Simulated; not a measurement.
# Bi_Sn (0) in a 72-atom cell of SnO2 (P4_2/mnm), part 2 of 2

Wanted: the geometry of Bi_Sn at charge 0 in SnO2 (P4_2/mnm), and the states that it brings. We take a cell of 72 host atoms with 1 Sn taken out and 1 Bi put in.

Plane-wave PAW DFT, r2SCAN; relaxation and single points of a defect supercell.

So far: The structure; Relaxation, r2SCAN.

## Step 3: Single point on the relaxed structure

Level of this step: plane-wave PAW DFT, r2SCAN; single point of a neutral defect supercell on the structure relaxed with r2SCAN; PAW set soft_1.

Defect states can disperse in a cell of this size, so the energy is taken again at a 2×2×2 shifted mesh, on the relaxed structure. This run also reports how far each state near the gap is spread, and the spin density at the nuclei.

The sampling is now a 2×2×2 shifted mesh.

q0_M1.point/input.yaml

```yaml
crystal:
  checkpoint: "../q0_M1.relax.run"
  host: checkpoint
basis:
  ecutwfc: 500
  xc_grid: 2
hamiltonian:
  xc: r2scan
  pseudopotentials: { kind: paw, paw: { folder: soft_1 } }
kpoints:
  mp_grid: { grid: [2, 2, 2], shift: [0.5, 0.5, 0.5] }
magnetization:
  spin_polarized: true
  initial_magnetization: 1
  spin_locking: { lock_magnetization: hard }
scf:
  occupations: { method: fermi_dirac, width: 0.01 }
  max_iter: 80
output:
  forces: true
  eigenvalues: true
  charged_corrections:
    epsilon: [4.6, 4.6, 4.91]
    static_epsilon: [13.48, 13.48, 10.42]
    defect_position: [0.5, 0.5, 0.666667]
  eigenstates: { localisation: true }
  populations: true
  efg: {}
checkpoint:
  read: "../q0_M1.relax.run"
  write: "../q0_M1.point.run"
  compress: false
  write_wavefunctions: false
  write_every: 100000
```

The run is started by

```sh
> dft run input.yaml --threads 4 --pin off --max-ram 15073MiB --backend cpu --events-out ev --progress --plain --runs-dir out
```

Numbers of over 12 decimals in the logs are rounded to 6 here.

Log:

```text
[...]
crystal.checkpoint: the structure is that of <dir>, a `relax` run, at its step 5: its result, under r2scan at a charge of 0 e; 72 atoms read, 0 with a starting moment; crystal.structure_sha256 for this input is
Sn, Bi: output.efg is read without spin–orbit coupling, which moves field gradients at and beside such atoms by some per cent and up to a factor of two; PAW files take it under magnetization.noncollinear and magnetization.spin_orbit
[...]
Crystal: 72 atoms, lattice volume = 869.415 Å³
Basis set: ecut = 500 eV, 22119 PW (Γ), exchange–correlation on 144×144×144 points (8 copies of the dense FFT grid, shifted against one another)
Bands: 385, of which v1, the nominal top of the filled ones, is band 313 counted from 1 (312 counted from 0)
Symmetry: 1 space group operations
[...]
k-points: 4 of 8 (time reversal used)
[...]
Stability of the state it starts from, as read at its close in the collinear treatment: not read, because the mixer in use, unlike msr1, does not test its closes by its own steps (another_mixer); its run was given moments
Starting moments: Σ|m| = 1 μB on 72 of 72 sites; this step starts from the density that it was given
[...]
SCF iter   7: F=-178602.087960 eV  HF=-178602.087960 eV  |F-HF|=9.66e-9  |Δ(HF+E_count)|=   8.96e-8  Δρ=1.09e-6 (↑1.02e-6 ↓1.09e-6)  dr2=2.37e-8  dr2_τ=4.59e-10  dr2_m=2.91e-10  M=1.000 μB ∫|m|=1.136 μB  ethr=1.60e-11  ⟨swp⟩=4.2  Hψ=8940  notcnv=0
SCF 1 converged in 7 iterations: F = -178602.087960 eV  dr2 = 2.37e-8
[...]
this state was not tested for a lower state beside it, because the mixer in use, unlike msr1, does not test its closes by its own steps (another_mixer; see scf.mixing.algorithm and scf.lower_state_search)
SCF converged after 7 iterations
Magnetization: 1.0000 μB (313.0000 up, 312.0000 down)
Absolute magnetization: 1.1291 μB (∫|ρ↑−ρ↓|, with the PAW one-centre terms)
[...]
Per-site moments (μB) at R_I (Å): [(0.000324948, 0.848165), (0.000175932, 0.844824), (0.0015906, 0.848202), [... 69 left out ...]
Free energy (F): -178602.087960 eV
[...]
Internal energy: -178602.087960 eV  (E = F + TS)
E sigma→0 (E₀):  -178602.087960 eV
Fermi energy:    10.637075 (↑ 11.279148, ↓ 9.873514) eV
[...]
--- Forces (eV/Å), atoms counted from 1 ---
  atom   1  Sn    -0.00139521     0.00013917     0.00022968
  atom   2  Sn     0.00033327    -0.00056177     0.00029342
  [... 15 atoms left out ...]
  atom  18  O      0.00402347     0.00526122    -0.00040232
  [... 9 atoms left out ...]
  atom  28  O     -0.00044059    -0.00128746     0.00115974
  [... 5 atoms left out ...]
  atom  34  O      0.00149797    -0.00025537    -0.00328337
  [... 10 atoms left out ...]
  atom  45  O     -0.00112709     0.00000939     0.00154791
  [... 5 atoms left out ...]
  atom  51  O      0.00003054     0.00129272    -0.00245780
  [... 1 atom left out ...]
  atom  53  O     -0.00074820     0.00212630     0.00101385
  [... 2 atoms left out ...]
  atom  56  Sn     0.00001161     0.00071026    -0.00200293
  [... 5 atoms left out ...]
  atom  62  Sn     0.00010023     0.00037487     0.00123474
  [... 5 atoms left out ...]
  atom  68  Bi     0.00050013    -0.00020341    -0.00045710
  [... 2 atoms left out ...]
  atom  71  O     -0.00454713    -0.00437826     0.00051180
  [... 1 atom left out ...]
  max |Σ_I F_I| component: 2.22e-4 eV/Å
--- PAW observables at the nuclei: V_zz in 10²¹ V/m², potentials from the cell's mean, atoms counted from 1 ---
  [... 34 lines on atoms farther from the defect left out ...]
  atom  18  O  V_zz =   -10.287208   η = 0.0870   by run symmetry: allowed
            electrostatic potential = -627.167208 V   contact ρ = 2156.493351 e/Å³   contact ρ_s (e/Å³): all electrons +0.923130, valence +1.057443
  [... 18 lines on atoms farther from the defect left out ...]
  atom  28  O  V_zz =   -10.511974   η = 0.1515   by run symmetry: allowed
[...]
atom  34  O  V_zz =   -10.512106   η = 0.1517   by run symmetry: allowed
[...]
atom  45  O  V_zz =   -10.512506   η = 0.1515   by run symmetry: allowed
[...]
atom  51  O  V_zz =   -10.512371   η = 0.1518   by run symmetry: allowed
[...]
atom  53  O  V_zz =   -10.198912   η = 0.0983   by run symmetry: allowed
[...]
atom  56  Sn V_zz =    -4.118680   η = 0.2426   by run symmetry: allowed
[...]
atom  62  Sn V_zz =    -4.120765   η = 0.2427   by run symmetry: allowed
[...]
atom  68  Bi V_zz =   +13.159754   η = 0.5873   by run symmetry: allowed
[...]
atom  71  O  V_zz =   -10.287455   η = 0.0871   by run symmetry: allowed
[...]
--- Band table (eV; the first three rows and the last of 8) ---
[...]
[... further k-points left out ...]
--- Löwdin populations: 72 sites ---
  site symbol       q [e]    m [muB]
     0     Sn     12.1424     0.0011
     1     Sn     12.1350     0.0006
  [... 15 atoms left out ...]
    17      O      6.8527     0.0930
  [... 9 atoms left out ...]
    27      O      6.8464     0.1082
  [... 5 atoms left out ...]
    33      O      6.8464     0.1083
  [... 10 atoms left out ...]
    44      O      6.8464     0.1082
  [... 5 atoms left out ...]
    50      O      6.8464     0.1082
  [... 1 atom left out ...]
    52      O      6.8658     0.0001
  [... 2 atoms left out ...]
    55     Sn     12.1421     0.0007
  [... 5 atoms left out ...]
    61     Sn     12.1421     0.0007
  [... 5 atoms left out ...]
    67     Bi     13.1084     0.2241
  [... 2 atoms left out ...]
    70      O      6.8527     0.0930
  [... 1 atom left out ...]
  spilling = 0.005079 (of n_electrons = 625.000000)
```

Wall time 6.5 min (4 threads of Arm Neoverse V1, shared host); peak memory 8.1 GiB.

Under r2SCAN at a 2×2×2 shifted mesh the largest force component on this structure is 0.01 eV/Å.

From eigenstates.tsv, first k-point; energies on the run's zero. The participation number counts the atoms that a state is spread over, of 72; bands count from 0.

```csv
spin,band,energy (eV),occupation,participation,largest share on,share
down,306,8.444,1.00,32.9,O65,0.05
down,307,8.445,1.00,37.2,O35,0.04
down,308,8.511,1.00,30.8,O59,0.07
down,309,8.546,1.00,31.2,O29,0.05
down,310,8.550,1.00,45.0,O6,0.03
down,311,8.871,1.00,47.4,O3,0.03
down,312,10.884,0.00,11.4,Bi68,0.20
down,313,12.222,0.00,64.2,Bi68,0.04
down,314,13.473,0.00,47.3,Sn32,0.04
down,315,13.630,0.00,55.8,Sn13,0.04
down,316,13.850,0.00,51.0,Sn7,0.04
up,307,8.427,1.00,36.3,O54,0.05
up,308,8.498,1.00,29.0,O12,0.08
up,309,8.529,1.00,30.9,O29,0.05
up,310,8.532,1.00,42.4,O6,0.04
up,311,8.853,1.00,47.0,O3,0.03
up,312,10.400,1.00,9.9,Bi68,0.21
up,313,12.153,0.00,68.4,Bi68,0.02
up,314,13.459,0.00,47.4,Sn32,0.04
up,315,13.609,0.00,54.9,Sn13,0.04
up,316,13.829,0.00,51.4,Sn7,0.04
up,317,14.212,0.00,57.4,Sn25,0.03
```

Under r2SCAN at the first k-point of a 2×2×2 shifted mesh, the highest filled state is spin up, spread over 10 of 72 atoms, and the lowest empty one, 0.48 eV above it, is spin down, spread over 11 of 72 atoms.

Valence electrons by atom (Löwdin), nearest atoms first, with the excess over far atoms of the same element, which can also hold differences between inequivalent host sites (the log counts sites from 0):

```csv
atom,distance from the centre (Å),electrons,excess
Bi68,0.00,13.108,-
O18,2.16,6.853,-0.012
O71,2.16,6.853,-0.012
O51,2.18,6.846,-0.019
O34,2.18,6.846,-0.019
O45,2.19,6.846,-0.019
O28,2.19,6.846,-0.019
Sn56,3.23,12.142,0.001
```

The largest moments in the atoms' spheres: Bi68 0.13, O34 0.10, O51 0.10, O28 0.10, O45 0.10, O71 0.09 μB.

Isotropic hyperfine couplings from the contact spin densities (Fermi contact term with core polarisation, no dipolar part), the largest:

```csv
atom,isotope,distance from the centre (Å),contact spin density (e/Å³),A (MHz)
Bi68,209Bi,0.00,279,30166.6
Sn62,119Sn,3.24,0.894,-222.2
Sn56,119Sn,3.23,0.893,-221.9
Sn7,119Sn,3.77,0.763,-189.5
Sn61,119Sn,3.77,0.763,-189.5
Sn13,119Sn,3.77,0.763,-189.4
Sn67,119Sn,3.77,0.762,-189.4
Sn14,119Sn,6.73,0.666,-165.5
Sn43,119Sn,3.76,0.596,-147.9
Sn25,119Sn,3.76,0.595,-147.9
```

From the caveats of place-levels on the r2SCAN run of this state at a 2×2×2 shifted mesh, each cut to its opening words:

- charge 0 (1 μB): flagged: stability check not made

## Step 4: Summary of results

```json
{"charge": "0", "total moment": "1.00 μB, locked in the input", "energy gained in the first finished relaxation of this state as set up": "2.39 eV, from the randomly displaced start", "largest displacement from the ideal sites": "0.12 Å", "neighbours of Bi68": "O 2.16, O 2.16, O 2.19, O 2.19, O 2.19, O 2.19 Å", "move of Bi68 off its site": "0.00 Å", "highest filled state at the first k-point": "spin up, spread over 10 of 72 atoms", "lowest empty state at the first k-point": "0.48 eV above it, spin down, spread over 11 of 72 atoms", "largest moment in an atom's sphere": "0.13 μB on Bi68", "largest contact hyperfine coupling": "30167 MHz (209Bi, Bi68)"}
```

What this shows: At charge 0 the cell relaxes by 2.39 eV from its start (a figure that depends in part on that start) in its first finished relaxation; after the last one (r2SCAN) atoms stand up to 0.12 Å from the ideal sites; at the first k-point the highest filled state is spread over 10 of 72 atoms and the lowest empty one lies 0.48 eV above it. place-levels (r2SCAN) holds charge 0 at 1 μB, and puts (+1/0) at 1.54 eV and (0/−1) at 1.77 eV above the valence top, with a gap of 1.80 eV. The energy fell by 2.394 eV from the randomly displaced start; against the sites as typed, O34 ends farthest off, by 0.12 Å, once the mean shift is taken out. What this leaves open: r2SCAN makes the gap too small and tends to spread out bound carriers; spin–orbit coupling, which can matter with heavy atoms, is left out.

[Logs are printed without paths, hosts, clocks, repeated set-up lines and the standing remarks that a program may print on its own settings, such as how far it seeks lower states.]

[Hosts, paths, dates, database ids (printed as entryN), source tags and the programs' standing remarks are cut or masked in the printed files.]

[A defect's name tells the site on which it was built; relaxed atoms can leave that site.]

[For some hosts the program warned that the k-mesh of the response run may be too coarse for force constants and the static dielectric constant; such warnings are not shown here.]
